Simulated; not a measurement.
# V_Zn (0) in a 54-atom cell of ZnSe (F-43m), part 2 of 2

Aim: the structure, spin and electronic states of V_Zn in ZnSe (F-43m) with charge 0. The model is a cell of 54 host atoms with 1 Zn taken out.

Plane-wave PAW DFT, r2SCAN and PBEsol; relaxation and single points of a defect supercell.

So far: Starting point; Geometry, r2SCAN.

## (3) Levels and charges at this geometry

Level of this step: plane-wave PAW DFT, r2SCAN; single point of a neutral defect supercell on the structure relaxed with r2SCAN; PAW set soft_1.

Defect states can disperse in a cell of this size, so the energy is taken again at a 2×2×2 shifted mesh, on the relaxed structure. This run also reports how far each state near the gap is spread, and the spin density at the nuclei.

The sampling is now a 2×2×2 shifted mesh.

The input, q0_M2.point/input.yaml:

```yaml
crystal:
  checkpoint: "../q0_M2.relax.run"
  host: checkpoint
basis:
  ecutwfc: 500
  xc_grid: 2
hamiltonian:
  xc: r2scan
  pseudopotentials: { kind: paw, paw: { folder: soft_1 } }
kpoints:
  mp_grid: { grid: [2, 2, 2], shift: [0.5, 0.5, 0.5] }
magnetization:
  spin_polarized: true
  initial_magnetization: 2
  spin_locking: { lock_magnetization: hard }
scf:
  occupations: { method: fermi_dirac, width: 0.01 }
  max_iter: 100
output:
  forces: true
  eigenvalues: true
  charged_corrections:
    epsilon: 7.48
    static_epsilon: 10.54
    defect_position: [0.333333, 0.666667, 0.666667]
  eigenstates: { localisation: true }
  populations: true
  efg: {}
  band_densities: [{ bands: [v1, v1] }, { bands: [c1, c1] }]
  write_density: true
  write_potential: true
  volumetric_format: npy
checkpoint:
  read: "../q0_M2.relax.run"
  write: "../q0_M2.point.run"
  compress: false
  write_wavefunctions: false
  write_every: 100000
```

Command:

```
$ dft run input.yaml --threads 6 --pin off --max-ram 37683MiB --backend cuda --events-out ev --progress --plain --runs-dir out
```

Numbers of over 12 decimals in the logs are rounded to 6 here.

What it wrote:

```text
[...]
crystal.checkpoint: the structure is that of <dir>, a `relax` run, at its step 6: its result, under r2scan at a charge of 0 e; 53 atoms read, 0 with a starting moment; crystal.structure_sha256 for this input is
[...]
concurrent solve slots: 4 of 6 are kept, ahead of what memory takes: no pass of the eigensolver takes more rounds on 4
[...]
GPU FFT provider: cuFFT
GPU libraries: cuBLAS 13.8.2, cuFFT 12.4.0, cuSOLVER 12.3.4
Crystal: 53 atoms, lattice volume = 1227.092 Å³
Basis set: ecut = 500 eV, 30923 PW (Γ), exchange–correlation on 180×180×180 points (8 copies of the dense FFT grid, shifted against one another)
Bands: 448, of which v1, the nominal top of the filled ones, is band 372 counted from 1 (371 counted from 0)
Symmetry: 1 space group operations
[...]
k-points: 4 of 8 (time reversal used)
[...]
Stability of the state it starts from, as read at its close in the collinear treatment: not read, because the mixer in use, unlike msr1, does not test its closes by its own steps (another_mixer); its run was given moments
Starting moments: Σ|m| = 2 μB on 53 of 53 sites; this step starts from the density that it was given
[...]
GPU buffer pool allocated for 729000 grid points (all kernels)
[...]
SCF iter  15: F=-234419.463830 eV  HF=-234419.463830 eV  |F-HF|=2.62e-9  |Δ(HF+E_count)|=   1.71e-8  Δρ=6.32e-7 (↑6.25e-7 ↓6.32e-7)  dr2=2.16e-8  dr2_τ=4.33e-11  dr2_m=1.20e-10  M=2.000 μB ∫|m|=2.199 μB  ethr=5.46e-12  ⟨swp⟩=7.0  Hψ=18154  notcnv=0
SCF 1 converged in 15 iterations: F = -234419.463830 eV  dr2 = 2.16e-8
[...]
this state was not tested for a lower state beside it, because the mixer in use, unlike msr1, does not test its closes by its own steps (another_mixer; see scf.mixing.algorithm and scf.lower_state_search)
SCF converged after 15 iterations
Magnetization: 2.0000 μB (373.0000 up, 371.0000 down)
Absolute magnetization: 2.1711 μB (∫|ρ↑−ρ↓|, with the PAW one-centre terms)
[...]
Per-site moments (μB) at R_I (Å): [(0.00114822, 1.011905), (0.00835879, 1.012174), (0.00108154, 1.009847), [... 50 left out ...]
Free energy (F): -234419.463830 eV
[...]
Internal energy: -234419.463344 eV  (E = F + TS)
E sigma→0 (E₀):  -234419.463587 eV
Entropy (-TS):   -0.000486 eV (-0.009 meV/atom)
Fermi energy:    5.925354 (↑ 7.238778, ↓ 5.828900) eV
[...]
--- Forces (eV/Å), atoms counted from 1 ---
  atom   1  Zn    -0.01148267    -0.02790476    -0.02765589
  atom   2  Se     0.01204481     0.02191585     0.02178082
  [... 2 atoms left out ...]
  atom   5  Zn    -0.04974636    -0.04694159    -0.03823438
  [... 12 atoms left out ...]
  atom  18  Se     0.02352775     0.06920947     0.07172957
  [... 2 atoms left out ...]
  atom  21  Zn    -0.03550507    -0.05083872    -0.04977544
  [... 1 atom left out ...]
  atom  23  Zn     0.01790938    -0.25049962     0.01545335
  [... 6 atoms left out ...]
  atom  30  Se     0.07042357     0.02179201     0.06947824
  atom  31  Zn     0.01708685     0.01637796    -0.25164899
  [... 2 atoms left out ...]
  atom  34  Se     0.06946205     0.06905056     0.02332348
  atom  35  Se     0.10206383     0.09960689     0.09929354
  [... 14 atoms left out ...]
  atom  50  Zn    -0.05030463    -0.03516307    -0.05081730
  [... 1 atom left out ...]
  atom  52  Zn    -0.24988893     0.01733337     0.01780834
  [... 1 atom left out ...]
  max |Σ_I F_I| component: 6.10e-4 eV/Å
--- PAW observables at the nuclei: V_zz in 10²¹ V/m², potentials from the cell's mean, atoms counted from 1 ---
  [... 8 lines on atoms farther from the defect left out ...]
  atom   5  Zn V_zz =    -1.384546   η = 0.9340   by run symmetry: allowed
            electrostatic potential = -3942.392671 V   contact ρ = 169881.209893 e/Å³   contact ρ_s (e/Å³): all electrons -0.351306, valence -0.345359
  [... 24 lines on atoms farther from the defect left out ...]
  atom  18  Se V_zz =    +2.057353   η = 0.4565   by run symmetry: allowed
[...]
atom  21  Zn V_zz =    -1.406848   η = 0.9067   by run symmetry: allowed
[...]
atom  23  Zn V_zz =    -2.258479   η = 0.0826   by run symmetry: allowed
[...]
atom  30  Se V_zz =    +2.062529   η = 0.4435   by run symmetry: allowed
[...]
atom  31  Zn V_zz =    -2.261526   η = 0.0896   by run symmetry: allowed
[...]
atom  34  Se V_zz =    +2.004645   η = 0.4622   by run symmetry: allowed
[...]
atom  35  Se V_zz =    +1.935230   η = 0.0045   by run symmetry: allowed
[...]
atom  50  Zn V_zz =    -1.403323   η = 0.9034   by run symmetry: allowed
[...]
atom  52  Zn V_zz =    -2.256376   η = 0.0797   by run symmetry: allowed
[...]
--- Band table (eV; the first three rows and the last of 8) ---
[...]
[... further k-points left out ...]
--- Löwdin populations: 53 sites ---
  site symbol       q [e]    m [muB]
     0     Zn     10.7087     0.0000
     1     Se     17.1034     0.0139
  [... 2 atoms left out ...]
     4     Zn     10.7076    -0.0006
  [... 12 atoms left out ...]
    17     Se     16.9193     0.3155
  [... 2 atoms left out ...]
    20     Zn     10.7077    -0.0006
  [... 1 atom left out ...]
    22     Zn     10.7161     0.0002
  [... 6 atoms left out ...]
    29     Se     16.9192     0.3157
    30     Zn     10.7162     0.0002
  [... 2 atoms left out ...]
    33     Se     16.9196     0.3142
    34     Se     16.9121     0.2326
  [... 14 atoms left out ...]
    49     Zn     10.7077    -0.0006
  [... 1 atom left out ...]
    51     Zn     10.7161     0.0002
  [... 1 atom left out ...]
  spilling = 0.006499 (of n_electrons = 744.000000)
--- Band densities, each state counted as filled ---
  window                                       electrons  max residual (eV)  cut levels
  bands: [v1, v1]                    1.000000 + 1.000000             1.4e-4           2
  bands: [c1, c1]                    1.000000 + 1.000000             1.5e-4           2
```

Wall time 35 s (1 × NVIDIA H100 80GB HBM3 with 6 threads of AMD EPYC 7R13 (Zen 3), shared host); peak memory 3.8 GiB.

The column dr2 measures how far the density is from self-consistency, as an energy; F and HF (Harris–Foulkes) agree once it is small.

Under r2SCAN at a 2×2×2 shifted mesh the largest force component on this structure is 0.25 eV/Å, so it isn't at rest in these settings.

States next to the filling edge at the first k-point, on the run's own zero (eigenstates.tsv). The participation number counts the atoms that a state is spread over, of 53; bands count from 0.

```csv
spin,band,energy (eV),occupation,participation,largest share on,share
down,365,5.390,1.00,35.3,Se18,0.05
down,366,5.515,1.00,32.7,Se8,0.07
down,367,5.515,1.00,32.7,Se45,0.07
down,368,5.630,1.00,7.7,Se35,0.32
down,369,5.780,0.99,25.0,Se34,0.13
down,370,5.781,0.99,25.0,Se18,0.10
down,371,6.161,0.00,11.8,Se34,0.23
down,372,6.162,0.00,11.7,Se30,0.22
down,373,8.526,0.00,51.0,Zn3,0.03
down,374,9.204,0.00,46.6,Zn19,0.03
down,375,9.411,0.00,40.7,Zn36,0.06
up,367,5.431,1.00,28.8,Se30,0.09
up,368,5.431,1.00,28.8,Se34,0.08
up,369,5.595,1.00,25.4,Se34,0.11
up,370,5.595,1.00,25.4,Se30,0.13
up,371,5.970,1.00,37.0,Se34,0.06
up,372,5.970,1.00,37.0,Se30,0.07
up,373,8.501,0.00,51.1,Zn3,0.03
up,374,9.192,0.00,46.6,Zn19,0.03
up,375,9.391,0.00,40.8,Zn36,0.06
up,376,9.601,0.00,46.9,Zn48,0.04
up,377,9.602,0.00,46.9,Zn40,0.04
```

Under r2SCAN at the first k-point of a 2×2×2 shifted mesh, the highest filled state is spin up, spread over 37 of 53 atoms, and the lowest empty one, 0.19 eV above it, is spin down, spread over 12 of 53 atoms.

Valence electrons by atom (Löwdin), nearest atoms first, with the excess over far atoms of the same element, which can also hold differences between inequivalent host sites (the log counts sites from 0):

```csv
atom,distance from the centre (Å),electrons,excess
Se35,2.22,16.912,-0.168
Se34,2.45,16.920,-0.161
Se18,2.45,16.919,-0.161
Se30,2.45,16.919,-0.161
Zn23,3.91,10.716,0.009
Zn52,3.91,10.716,0.009
Zn31,3.91,10.716,0.009
Zn21,3.97,10.708,0.000
```

The largest moments in the atoms' spheres: Se30 0.17, Se18 0.17, Se34 0.17, Se35 0.13, Se41 0.06, Se20 0.06 μB.

Isotropic hyperfine couplings from the contact spin densities (Fermi contact term with core polarisation, no dipolar part), the largest:

```csv
atom,isotope,distance from the centre (Å),contact spin density (e/Å³),A (MHz)
Se35,77Se,2.22,1.16,73.4
Se30,77Se,2.45,0.961,60.9
Se18,77Se,2.45,0.960,60.9
Se34,77Se,2.45,0.959,60.9
Se41,77Se,6.17,0.209,13.2
Se20,77Se,6.17,0.208,13.2
Se49,77Se,6.17,0.208,13.2
Se53,77Se,6.15,0.173,11.0
Se24,77Se,6.15,0.173,11.0
Se32,77Se,6.15,0.172,10.9
```

Spin density in the ac plane at fractional y = 0.667, through the centre, with atoms of Zn within 0.45 Å of it.

Values in units of 1e-2 e/Å³, 13 rows by 16 columns, each cell a mean:
```
 0.9  0.1  0.0  0.0  0.1  1.2  0.2  0.0  0.0  0.0  0.3  0.2  0.0  0.0  0.0  0.0
 0.4  0.1  0.2  0.0  0.0  0.1  0.3  0.3  0.1  0.0  0.1  0.1  0.1  0.0  0.0  0.2
 0.7  0.8  2.8  1.0  0.1  1.2  1.9  0.9  0.5  0.0  0.1  0.5  0.6  0.5  0.0  0.1
 0.3  0.3  3.2  2.4  0.3  0.5  3.1  2.2  0.4  0.1  0.6  0.2  0.5  0.5  0.1  0.3
 1.5  0.1  0.3  0.6  0.2  0.0  0.3  0.6  0.2  0.1  1.5  0.4  0.1  0.1  0.0  0.5
 0.0  0.0  0.0  0.0  0.1  0.8  1.3  0.5  0.0  0.0  0.0  0.0  0.0  0.0  0.0  0.0
 0.1  0.1  0.1  0.0  0.0  0.9  3.9  2.9  0.4  0.0  0.0  0.1  0.1  0.1  0.0  0.0
 0.0  0.1  0.1  0.1  0.1  0.1  0.4  0.9  0.3  0.0  0.2  0.1  0.1  0.2  0.0  0.0
 0.3  0.0  0.0  0.0  0.2  2.1  0.2  0.6  0.6  0.0  1.9  0.7  0.0  0.0  0.0  0.2
 0.0  0.0  0.0  0.0  0.0  0.1  0.0  0.0  0.1  0.0 -0.1  0.1  0.0  0.0  0.0  0.0
 0.1  0.1  0.0  0.0  0.0  0.2  0.5  0.4  0.1  0.0  0.2  0.6  0.5  0.1  0.0  0.0
 0.0  0.1  0.1  0.0  0.0  0.1  0.6  0.6  0.2  0.0  0.0  0.3  0.6  0.6  0.1  0.0
 1.0  0.1  0.1  0.1  0.1  1.0  0.2  0.5  0.2  0.0  0.8  0.1  0.2  0.6  0.1  0.7
```
Columns run along a (12.0 Å), rows up along c (12.0 Å). Atoms in or near the plane, at fractional coordinates: Zn at (0.00, 0.00), Zn at (0.00, 0.33), Zn at (0.00, 0.67), Zn at (0.34, 0.99), Zn at (0.34, 0.33), Zn at (0.67, 0.00), Zn at (0.66, 0.34), Zn at (0.65, 0.67).

Electrostatic potential energy in the ac plane at fractional y = 0.667, through the centre, with atoms of Zn within 0.45 Å of it. With pseudopotentials it is smooth inside the atoms' cores, unlike the true potential.

Ten even steps from '0' (-57 eV) to '9' (12 eV), each cell a mean:
```
0048999997300269999985101589999962
5458999999853469999998755789999998
9889999999998889999999998999999999
9988999999999889999999998889999999
9877789999998767899999998777999999
8987679999999766789877898767899878
3788889999999987789742258888898632
0268999999999999999840005899999730
0148999999999999999984103799999963
6568999999999999999998766899999998
9999999999999999999999999999999999
9988999999999889999999998889999999
9877789999999877899999998777899999
8987678998889876789987898777899888
4788888985236888889852258888898742
0269999985000489999851003899999730
0148999998410269999985102699999962
6568999999865579999999755799999998
9889999999999899999999998999999999
9988999999999888999999998889999999
9877789999999877899999998777899999
9987678999899876789988898777899888
4788888986457888889853358888899743
0269999985101589999851003799999730
```
Columns run along a (12.0 Å; values clipped at the 3rd and 97th percentile), rows up along c (12.0 Å). Atoms in or near the plane, at fractional coordinates: Zn at (0.00, 0.00), Zn at (0.00, 0.33), Zn at (0.00, 0.67), Zn at (0.34, 0.99), Zn at (0.34, 0.33), Zn at (0.67, 0.00), Zn at (0.66, 0.34), Zn at (0.65, 0.67).

Valence density in the ac plane at fractional y = 0.667, through the centre, with atoms of Zn within 0.45 Å of it. It is the smooth field of the valence electrons, not physical close to the nuclei.

Ten steps, logarithmic in the rise over the least value, from '0' (0 e/Å³) to '9' (28 e/Å³), each cell a mean:
```
8741000001599520000013786210000026
3321000000135420000001233210000001
1111000000011110000000011110000000
1122100000011211000000011211000000
1122211000011222110000012222100000
1122221000001233211111111222211111
4211221000000122221236631122211246
9621110000000001111138983111111259
8731000000000000000014774100000025
2321000000000000000001222100000001
1111000000000000000000011110000000
1122100000001111100000011211000000
1122211000001222210000012222100000
1122221111111222221111111222211111
4211221113553112211135531122211245
9621111113798411111137984111111259
8731000001488520000014785210000026
2321000000123210000000122100000001
1111000000001110000000011110000000
1122100000001121100000011211000000
1122211000001222210000011222100000
1122221100111122221111111222211111
4211221112332112221124531122211235
9621111113797311111126994111111148
```
Columns run along a (12.0 Å), rows up along c (12.0 Å). Atoms in or near the plane, at fractional coordinates: Zn at (0.00, 0.00), Zn at (0.00, 0.33), Zn at (0.00, 0.67), Zn at (0.34, 0.99), Zn at (0.34, 0.33), Zn at (0.67, 0.00), Zn at (0.66, 0.34), Zn at (0.65, 0.67).

## (4) Single point, PBEsol

PBEsol on the same structure is run to see how far the result rests on the functional, though not on the errors that semilocal functionals share.

The input, q0_M2.pbesol/input.yaml:

```yaml
crystal:
  checkpoint: "../q0_M2.relax.run"
  host: checkpoint
basis:
  ecutwfc: 420
  xc_grid: 2
hamiltonian:
  xc: pbesol
  pseudopotentials: { kind: paw, paw: { folder: soft_1 }, xc_functional: pbe }
kpoints:
  mp_grid: { grid: [2, 2, 2], shift: [0.5, 0.5, 0.5] }
magnetization:
  spin_polarized: true
  initial_magnetization: 2
  spin_locking: { lock_magnetization: hard }
scf:
  occupations: { method: fermi_dirac, width: 0.01 }
  max_iter: 100
output:
  forces: true
  eigenvalues: true
  charged_corrections:
    epsilon: 7.48
    static_epsilon: 10.54
    defect_position: [0.333333, 0.666667, 0.666667]
checkpoint:
  write: "../q0_M2.pbesol.run"
  compress: false
  write_wavefunctions: false
  write_every: 100000
```

What it wrote:

```text
[...]
GPU FFT provider: cuFFT
GPU libraries: cuBLAS 13.8.2, cuFFT 12.4.0, cuSOLVER 12.3.4
Crystal: 53 atoms, lattice volume = 1227.092 Å³
Basis set: ecut = 420 eV, 23973 PW (Γ), exchange–correlation on 162×162×162 points (8 copies of the dense FFT grid, shifted against one another)
Bands: 448, of which v1, the nominal top of the filled ones, is band 372 counted from 1 (371 counted from 0)
Symmetry: 1 space group operations
[...]
k-points: 4 of 8 (time reversal used)
[...]
Starting moments: Σ|m| = 2 μB on 3 of 53 sites
[...]
GPU buffer pool allocated for 531441 grid points (all kernels)
[...]
SCF iter   1: F=—  HF=-231799.787420 eV  |F-HF|=—  |Δ(HF+E_count)|=         —  Δρ=3.49e-2 (↑3.49e-2 ↓3.22e-2)  dr2=3.10e1  dr2_m=2.62e0  M=2.000 μB ∫|m|=2.031 μB  β_m=0.30  ethr=3.10e-3  ⟨swp⟩=5.0  Hψ=13191  notcnv=0  defer=355
[...]
atom   1  Zn    -0.01251115    -0.02734368    -0.02710100
  atom   2  Se     0.01395854     0.01764612     0.01751202
  [... 2 atoms left out ...]
  atom   5  Zn    -0.05036218    -0.04694435    -0.08237906
  [... 12 atoms left out ...]
  atom  18  Se     0.01228888     0.08716353     0.08973841
  [... 2 atoms left out ...]
  atom  21  Zn    -0.07951533    -0.05086745    -0.05023625
  [... 1 atom left out ...]
  atom  23  Zn     0.02102562    -0.20920090     0.01865103
  [... 6 atoms left out ...]
  atom  30  Se     0.08844918     0.01059847     0.08750699
  atom  31  Zn     0.02019470     0.01953883    -0.21035741
  [... 2 atoms left out ...]
  atom  34  Se     0.08763779     0.08726404     0.01200859
  atom  35  Se     0.07217353     0.06989742     0.06974875
  [... 14 atoms left out ...]
  atom  50  Zn    -0.05032441    -0.07919329    -0.05127185
  [... 1 atom left out ...]
  atom  52  Zn    -0.20860163     0.02047728     0.02092511
  [... 1 atom left out ...]
  max |Σ_I F_I| component: 4.28e-6 eV/Å
--- Band table (eV; the first three rows and the last of 8) ---
[...]
[... further k-points left out ...]
[key lines of the parts left out:]
SCF converged after 13 iterations
Magnetization: 2.0000 μB (373.0000 up, 371.0000 down)
Free energy (F): -231790.166548 eV
Fermi energy:    6.096943 (↑ 7.131528, ↓ 5.974099) eV
```

Elapsed: 8.1 s, on 1 × NVIDIA H100 80GB HBM3 with 6 threads; peak memory 1.6 GiB; 19 s of CPU time.

Under PBEsol at a 2×2×2 shifted mesh the largest force component on this structure is 0.21 eV/Å, so it isn't at rest in these settings.

The largest moments in the atoms' spheres: Se30 0.15, Se18 0.15, Se34 0.15, Se35 0.12, Se41 0.06, Se20 0.06 μB.

From the caveats of place-levels on the r2SCAN run of this state at a 2×2×2 shifted mesh, each cut to its opening words:

- charge 0 (2 μB): its alignment with the host at atomic sites is doubtful: the mean over the far sites moves by -0.1442 eV from their farther parts to their nearer, more than [...]
- charge 0 (2 μB): its moments are held at its close (magnetization.spin_locking), by a field of 0.044 eV a Bohr magneton, and its energy and levels are of the state that this [...]
- charge 0 (2 μB): flagged: stability check not made

## (5) Outcome

```
charge                                                                 : 0
total moment                                                           : 2.00 μB, locked in the input
energy over the lowest state of this charge, uncorrected               : 0.04 eV
energy gained in the first finished relaxation of this state as set up : 0.62 eV, from the randomly displaced start
largest displacement from the ideal sites (r2SCAN)                     : 0.24 Å
atoms nearest to the centre (r2SCAN)                                   : Se 2.22, Se 2.45, Se 2.45, Se 2.45, Zn 3.91, Zn 3.91, Zn 3.91, Zn 3.97, Zn 3.97 Å
highest filled state at the first k-point                              : spin up, spread over 37 of 53 atoms
lowest empty state at the first k-point                                : 0.19 eV above it, spin down, spread over 12 of 53 atoms
largest moment in an atom's sphere                                     : 0.17 μB on Se30; 2 others come within a tenth of that
largest moment in an atom's sphere                                     : 0.15 μB on Se30; 2 others come within a tenth of that
```

At charge 0 the cell relaxes by 0.62 eV from its start (a figure that depends in part on that start) in its first finished relaxation; after the last one (r2SCAN) atoms stand up to 0.24 Å from the ideal sites; at the first k-point the highest filled state is spread over 37 of 53 atoms and the lowest empty one lies 0.19 eV above it. place-levels (r2SCAN) holds charge 0 at 0 μB (lowest) and 2 μB (0.04 eV over the lowest), and puts (+1/0) at -0.04 eV (with band filling) and (0/−1) at 0.15 eV above the valence top, with a gap of 1.86 eV. Another run of this charge, with another spin or start, lies 0.04 eV lower under r2SCAN at a 2×2×2 shifted mesh, a margin that sampling or further relaxation can turn. The energy fell by 0.617 eV from the randomly displaced start; against the sites as typed, Se35 ends farthest off, by 0.24 Å, once the mean shift is taken out. Under r2SCAN at a 2×2×2 shifted mesh the largest force component on this structure is 0.25 eV/Å, so it isn't at rest in these settings. Under r2SCAN the spin or a carrier reads as spread out; as far as it is, those hyperfine couplings shrink as the cell grows and aren't those of a centre alone. What this leaves open: r2SCAN makes the gap too small and tends to spread out bound carriers; force components of up to 0.25 eV/Å remain in a run at the final settings.

[Logs are printed without paths, hosts, clocks, repeated set-up lines and the standing remarks that a program may print on its own settings, such as how far it seeks lower states.]

[Hosts, paths, dates, database ids (printed as entryN), source tags and the programs' standing remarks are cut or masked in the printed files.]

[A defect's name tells the site on which it was built; relaxed atoms can leave that site.]

[For some hosts the program warned that the k-mesh of the response run may be too coarse for force constants and the static dielectric constant; such warnings are not shown here.]
